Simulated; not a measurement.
## BaMgMnO3: which magnetic order is lowest: cost of one run

LDA with U = 5.2 eV on Mn d; plane-wave spin-polarised DFT, collinear, default PAW files, self-consistent single point. The cell holds 6 atoms.

input.yaml reads:

```yaml
crystal:
  lattice:
    - [3.7035842268, 0.0, 0.0]
    - [-0.0318933552, 4.2734739909, 0.0]
    - [-1.535797626, -1.874973846, 5.3183752021]
  atoms:
    - { symbol: Ba, position: [0.63828392, 0.62964222, 0.47325366] }
    - { symbol: Mg, position: [0.31433538, 0.31461145, 0.84428738] }
    - { symbol: Mn, position: [0.93146513, 0.93618644, 0.08555242], spin: 4.5 }
    - { symbol: O, position: [0.14219443, 0.13432995, 0.4702533] }
    - { symbol: O, position: [0.33701527, 0.8323581, 0.87856557] }
    - { symbol: O, position: [0.88670587, 0.40287185, 0.01475466] }
magnetization:
  spin_polarized: true
kpoints:
  mp_grid: { grid: [10, 8, 6] }
hamiltonian:
  xc: lda
  hubbard:
    sites: [{ species: Mn, l: d, u_eff: 5.2 }]
    projectors: ortho-atomic
scf:
  occupations: { method: fermi_dirac, width: 0.1 }
checkpoint:
  write: ground.run
  compress: false
  write_wavefunctions: false
  write_every: 100000
```

Started as:

```bash
$ dft run input.yaml --threads 4 --pin off --max-ram 8192MiB --backend cpu --events-out ev --progress --plain --runs-dir out
```

The cutoff in use is 420 eV. For reference, a run of the same kind (12 atoms, 110 k-points, 70 bands, 3,283 plane waves and two spins; 14 SCF cycles) took 51 s and 1.9 GiB on the same hardware.

**Question.** How long does this run take on 4 threads of Arm Neoverse V2, shared host, and how much memory does it need?

A cutoff of 420 eV is a sphere of radius 10.5 Å⁻¹, so a cell of 84 Å³ holds about V·G³/6π² = 1,645 plane waves. Symmetry cuts the 10×8×6 mesh from 480 to 244 points. The run has 244 k-points, 35 bands, 1,643 plane waves and two spins. Taking the work of a cycle as k-points × spins × bands × plane waves, that is 0.56 times the reference, or 28 s at the reference's 14 cycles. The run needed as many. One copy of the wavefunctions takes 0.42 GiB at 16 bytes a coefficient, against 0.75 GiB in the reference; grids, projectors and work arrays come on top. Measured: about 53 s, with a peak of 1.3 GiB. The run took longer than this simple count says.

[Logs and program files are shortened in this print: banners, set-up blocks, solver, clock and traceback lines can be left out without a mark of their own.]

[Logs are printed without paths, hosts, clocks, repeated set-up lines and the standing remarks that a program may print on its own settings, such as how far it seeks lower states.]

[Hosts, paths, dates, database ids (printed as entryN), source tags and the programs' standing remarks are cut or masked in the printed files.]

[Where a cell is said to come from a database of computed structures, the database is the Materials Project.]
